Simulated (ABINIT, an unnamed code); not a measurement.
# BaTe (Fm-3m): one start, several treatments of the self-energy, part 2 of 2

Aim: compare treatments of exchange, screening and correlation for the gap of BaTe (Fm-3m).

ABINIT 10.8.3.22 (patched build); PBE and many-body steps on it, plane waves. Known limits of the many-body steps: not at the basis limit; exchange with frozen shells missing; no spin-orbit coupling; coarse k mesh.

So far. Step 5 (G0W0, Engel-Farid plasmon pole): Against G0W0 in ABINIT (2×2×2 mesh, 69 bands, screening to 114.3 eV, Godby-Needs plasmon pole), the gap moves by +0.015 eV. Step 6 (G0W0, von der Linden-Horsch plasmon pole): Against G0W0 in ABINIT (2×2×2 mesh, 69 bands, screening to 114.3 eV, Godby-Needs plasmon pole), the gap moves by +0.040 eV.

The database entry behind the starting cell differs from later determinations by our own check (about 0.2 % short), so it need not match the best structure at ambient conditions.

## (7) One-shot COHSEX

This step: one-shot COHSEX on PBE, plane waves, norm-conserving pseudopotentials.

run.abi

```
acell 3*1.0 Angstrom
rprim 
  -0.000000000000 3.493000000000 3.493000000000
  3.493000000000 -0.000000000000 3.493000000000
  3.493000000000 3.493000000000 -0.000000000000
ntypat 2
znucl 56 52
natom 2
typat 1 2
xred 
  0.000000000000 0.000000000000 0.000000000000
  0.500000000000 0.500000000000 0.500000000000
pp_dirpath "pseudos"
pseudos "Ba.upf, Te.upf"
ecut 34
ngkpt 2 2 2
nshiftk 1
shiftk 0 0 0
kptopt 1
chksymbreak 0
istwfk *1
occopt 1
irdwfk 1
optdriver 4
nband 69
gwcalctyp 7
ecutsigx 34
symsigma 1
nkptgw 2
kptgw 
  0.0000000000 0.0000000000 0.0000000000
  0.5000000000 0.5000000000 0.0000000000
bdgw 
  11 17
  12 15
ecuteps 4.2
irdscr 1
indata_prefix "in"
outdata_prefix "out"
tmpdata_prefix "tmp"
```

Run with:

```console
$ abinit run.abi > log
```

Numbers of over 12 decimals in the logs are rounded to 6 here.

The log of the run:

```text
.Version 10.8.3.22 of ABINIT. v10.8.2 released Aug 2026.

 Symmetries : space group Fm -3 m (#225); Bravais cF (face-center cubic)
[... echo of the input left out ...]
== DATASET  1 ==================================================================
-   mpi_nproc: 1, omp_nthreads: -1 (-1 if OMP is not activated)

--- !DatasetInfo
iteration_state: {dtset: 1, }
dimensions: {natom: 2, nkpt: 3, mband: 69, nsppol: 1, nspinor: 1, nspden: 1, mpw: 5577, }
cutoff_energies: {ecut:  34.0, pawecutdg:  -1.0, }
[...]
Band     E0 <VxcDFT>   SigX SigC(E0)      Z dSigC/dE  Sig(E)    E-E0       E
[...]
14   5.177  -7.544  -3.643  -4.524   1.000   0.000  -8.168  -0.624   4.552
       15   8.114 -10.441  -5.557  -5.075   1.000   0.000 -10.632  -0.190   7.923

== END DATASET(S) ==============================================================
================================================================================

 -outvars: echo values of variables after computation  --------
           etotal      0.0000000000E+00
            nband          69
             nkpt           3
          spgroup         225
 [... the other variables as echoed above ...]

 Calculation completed.
```

Hardware: 1 MPI rank of Arm Neoverse V1, shared host.

This step gave:

| Property | Result |
| --- | --- |
| quasiparticle gap on the points computed | 3.326 eV |
| starting gap on the mesh | 1.541 eV |
| k of the valence top | 0, 0, 0 |
| k of the conduction bottom | 0.5, 0.5, 0 |
| least direct quasiparticle gap on the computed points | 3.697 eV |

Against G0W0 in ABINIT (2×2×2 mesh, 69 bands, screening to 114.3 eV, Godby-Needs plasmon pole), the gap moves by +0.660 eV.

## (8) One-shot Hartree-Fock

This step: one-shot Hartree-Fock on PBE, plane waves, norm-conserving pseudopotentials.

run.abi: that of step 7 with these lines changed.

```diff
@@ -24,4 +24,4 @@
 optdriver 4
-nband 69
-gwcalctyp 7
+nband 17
+gwcalctyp 5
 ecutsigx 34
@@ -35,4 +35,4 @@
   12 15
-ecuteps 4.2
-irdscr 1
+ixc_sigma 40
+fftgw 31
 indata_prefix "in"
```

Run with:

```console
$ abinit run.abi > log
```

The log of the run:

```text
.Version 10.8.3.22 of ABINIT. v10.8.2 released Aug 2026.

 Symmetries : space group Fm -3 m (#225); Bravais cF (face-center cubic)
[... echo of the input left out ...]
== DATASET  1 ==================================================================
-   mpi_nproc: 1, omp_nthreads: -1 (-1 if OMP is not activated)

--- !DatasetInfo
iteration_state: {dtset: 1, }
dimensions: {natom: 2, nkpt: 3, mband: 17, nsppol: 1, nspinor: 1, nspden: 1, mpw: 5577, }
cutoff_energies: {ecut:  34.0, pawecutdg:  -1.0, }
[...]
Band     E0 <VxcDFT>   SigX SigC(E0)      Z dSigC/dE  Sig(E)    E-E0       E
[...]
14   5.177  -7.544  -3.643   0.000   1.000   0.000  -3.643   3.900   9.077
       15   8.114 -10.441  -5.557   0.000   1.000   0.000  -5.557   4.884  12.998

== END DATASET(S) ==============================================================
================================================================================

 -outvars: echo values of variables after computation  --------
           etotal      0.0000000000E+00
            nband          17
             nkpt           3
          spgroup         225
 [... the other variables as echoed above ...]

 Calculation completed.
```

This step gave:

```yaml
quasiparticle_gap_on_the_points_computed: 8.352 eV
starting_gap_on_the_mesh: 1.541 eV
k_of_the_valence_top: 0, 0, 0
k_of_the_conduction_bottom: 0.5, 0.5, 0
least_direct_quasiparticle_gap_on_the_computed_points: 8.698 eV
```

Against G0W0 in ABINIT (2×2×2 mesh, 69 bands, screening to 114.3 eV, Godby-Needs plasmon pole), the gap moves by +5.686 eV.

## (9) Screening, 2×2×2 mesh, 69 bands, screening to 114.3 eV

This step: RPA screening on PBE, plane waves, norm-conserving pseudopotentials.

run.abi: that of step 8 with these lines changed.

```diff
@@ -23,16 +23,14 @@
 irdwfk 1
-optdriver 4
-nband 17
-gwcalctyp 5
-ecutsigx 34
-symsigma 1
-nkptgw 2
-kptgw 
-  0.0000000000 0.0000000000 0.0000000000
-  0.5000000000 0.5000000000 0.0000000000
-bdgw 
-  11 17
-  12 15
-ixc_sigma 40
-fftgw 31
+optdriver 3
+nband 69
+ecuteps 4.2
+inclvkb 2
+awtr 1
+symchi 1
+gwcalctyp 2
+nfreqre 16
+freqremax 40 eV
+nfreqim 8
+spmeth 1
+nomegasf 120
 indata_prefix "in"
```

Run with:

```console
$ abinit run.abi > log
```

The log of the run:

```text
.Version 10.8.3.22 of ABINIT. v10.8.2 released Aug 2026.

 Symmetries : space group Fm -3 m (#225); Bravais cF (face-center cubic)
[... echo of the input left out ...]
== DATASET  1 ==================================================================
-   mpi_nproc: 1, omp_nthreads: -1 (-1 if OMP is not activated)

--- !DatasetInfo
iteration_state: {dtset: 1, }
dimensions: {natom: 2, nkpt: 3, mband: 69, nsppol: 1, nspinor: 1, nspden: 1, mpw: 5577, }
cutoff_energies: {ecut:  34.0, pawecutdg:  -1.0, }
electrons: {nelect:   2.60000000E+01, charge:   0.00000000E+00, occopt:   1.00000000E+00, tsmear:   1.00000000E-02, }

 SCREENING: Calculation of the susceptibility and dielectric matrices

 Based on a program developped by R.W. Godby, V. Olevano, G. Onida, and L. Reining.
 Incorporated in ABINIT by V. Olevano, G.-M. Rignanese, and M. Torrent.
.Using double precision arithmetic ; gwpc =  8

[... cell and pseudopotentials left out ...]
--------------------------------------------------------------------------------

 ==== K-mesh for the wavefunctions ====
 Number of points in the irreducible wedge :     3
[... list of points left out ...]
 Together with 48 symmetry operations and time-reversal symmetry
 yields     8 points in the full Brillouin Zone.

 ==== Q-mesh for the screening function ====
 Number of points in the irreducible wedge :     3
[... list of points left out ...]
 Together with 48 symmetry operations and time-reversal symmetry
 yields     8 points in the full Brillouin Zone.

 setmesh: FFT mesh size selected  =    36x   36x   36
          total number of points  =        46656

 vcoul_init : cutoff-mode = AUXILIARY_FUNCTION
 q-points for optical limit:   1
     1)      0.000010    0.000020    0.000030

- screening: taking advantage of time-reversal symmetry
- Maximum band index for partially occupied states nbvw = 13
- Remaining bands to be divided among processors   nbcw = 56
- Number of bands treated by each node ~56

 Number of electrons calculated from density =   26.0000; Expected =   26.0000
 average of density, n =  0.045201
 r_s =    1.7415
 omega_plasma =   20.5084 [eV]

 calculating chi0 at frequencies [eV] :
  1    0.000000E+00    0.000000E+00
  2    2.666667E+00    0.000000E+00
  3    5.333333E+00    0.000000E+00
[...]
23    0.000000E+00    5.223124E+01
 24    0.000000E+00    7.354216E+01

--------------------------------------------------------------------------------
  q-point number  1        q = ( 0.000000, 0.000000, 0.000000) [r.l.u.]
--------------------------------------------------------------------------------
[... chi0 elements left out ...]
  [... further frequencies ...]

 No. of calculated frequencies >  15, stop printing
 For q-point:  0.000010 0.000020 0.000030
  dielectric constant =  11.5583
  dielectric constant without local fields =  13.9983

  Average fulfillment of the sum rule on Im[epsilon] for q-point    1 :     58.53  [%]
[... wings left out ...]
  q-point number  2        q = ( 0.500000, 0.000000, 0.000000) [r.l.u.]
--------------------------------------------------------------------------------
[... chi0 elements left out ...]
  [... further frequencies ...]

 No. of calculated frequencies >  15, stop printing
  Average fulfillment of the sum rule on Im[epsilon] for q-point    2 :     67.51  [%]

 [... 1 further q-points ...]
```

This step gave:

```yaml
eps_infinity_with_local_fields_on_this_mesh_along_the_program_s_q_direction: 11.56
the_same_without_local_fields: 14.00
plasma_frequency: 20.51 eV
plane_waves_in_the_screening_matrix: 259
```

## (10) G0W0, contour deformation

This step: G0W0 on PBE, plane waves, norm-conserving pseudopotentials.

run.abi: that of step 9 with these lines changed.

```diff
@@ -23,14 +23,16 @@
 irdwfk 1
-optdriver 3
+optdriver 4
 nband 69
+gwcalctyp 2
+ecutsigx 34
+symsigma 1
+nkptgw 2
+kptgw 
+  0.0000000000 0.0000000000 0.0000000000
+  0.5000000000 0.5000000000 0.0000000000
+bdgw 
+  11 17
+  12 15
 ecuteps 4.2
-inclvkb 2
-awtr 1
-symchi 1
-gwcalctyp 2
-nfreqre 16
-freqremax 40 eV
-nfreqim 8
-spmeth 1
-nomegasf 120
+irdscr 1
 indata_prefix "in"
```

Run with:

```console
$ abinit run.abi > log
```

The log of the run:

```text
.Version 10.8.3.22 of ABINIT. v10.8.2 released Aug 2026.

 Symmetries : space group Fm -3 m (#225); Bravais cF (face-center cubic)
[... echo of the input left out ...]
== DATASET  1 ==================================================================
-   mpi_nproc: 1, omp_nthreads: -1 (-1 if OMP is not activated)

--- !DatasetInfo
iteration_state: {dtset: 1, }
dimensions: {natom: 2, nkpt: 3, mband: 69, nsppol: 1, nspinor: 1, nspden: 1, mpw: 5577, }
cutoff_energies: {ecut:  34.0, pawecutdg:  -1.0, }
[...]
Band     E0 <VxcDFT>   SigX SigC(E0)      Z dSigC/dE  Sig(E)    E-E0       E
[...]
15   8.114 -10.441  -5.557  -3.506   0.770  -0.299  -9.380   1.061   9.175
       15   0.000   0.000   0.000  -0.000   0.000   0.000  -0.000  -0.000  -0.000

== END DATASET(S) ==============================================================
================================================================================

 -outvars: echo values of variables after computation  --------
           etotal      0.0000000000E+00
            nband          69
             nkpt           3
          spgroup         225
 [... the other variables as echoed above ...]

 Calculation completed.
```

Hardware: 1 MPI rank.

Numbers from this step:

```
G0W0 gap on the points computed              : 2.619 eV
starting gap on the mesh                     : 1.541 eV
k of the valence top                         : 0, 0, 0
k of the conduction bottom                   : 0.5, 0.5, 0
least direct G0W0 gap on the computed points : 2.996 eV
```

Against G0W0 in ABINIT (2×2×2 mesh, 69 bands, screening to 114.3 eV, Godby-Needs plasmon pole), the gap moves by −0.047 eV.

## (11) The runs together

| run | mesh | bands | screening cutoff (eV) | DFT gap (eV) | gap on the mesh (eV) | direct (eV) | ε∞ used |
| --- | --- | --- | --- | --- | --- | --- | --- |
| G0W0, Godby-Needs plasmon pole | 2×2×2 | 69 | 114.3 | 1.541 | 2.666 | 3.039 | 11.45 |
| G0W0, Engel-Farid plasmon pole | 2×2×2 | 69 | 114.3 | 1.541 | 2.681 | 3.064 | 11.45 |
| G0W0, von der Linden-Horsch plasmon pole | 2×2×2 | 69 | 114.3 | 1.541 | 2.706 | 3.099 | 11.45 |
| one-shot COHSEX | 2×2×2 | 69 | 114.3 | 1.541 | 3.326 | 3.697 | 11.45 |
| one-shot Hartree-Fock | 2×2×2 | - | - | 1.541 | 8.352 | 8.698 | - |
| G0W0, contour deformation | 2×2×2 | 69 | 114.3 | 1.541 | 2.619 | 2.996 | 11.56 |

## (12) Outcome

* G0W0, Godby-Needs plasmon pole: 2.666 eV
* G0W0, Engel-Farid plasmon pole: 2.681 eV
* G0W0, von der Linden-Horsch plasmon pole: 2.706 eV
* one-shot COHSEX: 3.326 eV
* one-shot Hartree-Fock: 8.352 eV
* G0W0, contour deformation: 2.619 eV
* known limits: not at the basis limit; exchange with frozen shells missing; no spin-orbit coupling; coarse k mesh

What this shows: G0W0, Engel-Farid plasmon pole: +0.015 eV against G0W0, Godby-Needs plasmon pole. G0W0, von der Linden-Horsch plasmon pole: +0.040 eV against G0W0, Godby-Needs plasmon pole. One-shot COHSEX: +0.660 eV against G0W0, Godby-Needs plasmon pole. One-shot Hartree-Fock: +5.686 eV against G0W0, Godby-Needs plasmon pole. G0W0, contour deformation: −0.047 eV against G0W0, Godby-Needs plasmon pole. Bare exchange alone opens the gap to 8.35 eV; against G0W0, correlation takes back 5.69 eV. Static COHSEX lies above G0W0: it lacks the factor Z and overstates the Coulomb hole of the filled states. Bands and cutoff are finite, so the gap is not at the basis limit. The miss can reach some tenths of an eV and take either sign; the mesh is an error of its own. In the G0W0 runs levels were corrected at 2 k points alone, so a gap called «on the mesh» is the least over those, and an edge elsewhere would be missed. The 2×2×2 mesh is coarse for this cell, which bears on the long-range parts of exchange and screening. The norm-conserving file of at least one element keeps a d shell over frozen s and p shells of the same row. Exchange with those shells is missing from the self-energy, an error of 0.3 to 0.9 eV in cases checked, whose sign depends on which edge lies on those atoms. The many-body steps are scalar-relativistic: spin-orbit coupling is not in them.

[Paths, hosts, dates, memory and timing lines, banners, echoed tables and standing remarks are left out of the program output.]

[Logs are printed without paths, hosts, clocks, repeated set-up lines and the standing remarks that a program may print on its own settings, such as how far it seeks lower states.]

[Runs of the session that timed out or met a known fault of the program may be left out.]

[Hosts, paths, dates, database ids (printed as entryN), source tags and the programs' standing remarks are cut or masked in the printed files.]

[G0W0 gaps are taken among the corrected bands and points alone; a level outside them can change the order at an edge.]

[Where the unnamed code stands beside ABINIT at settings called matched, ABINIT's density can come from a denser mesh and the files from another edition; pairs whose starting gaps differed by over 0.03 eV were left out, so agreement reads better than it is.]
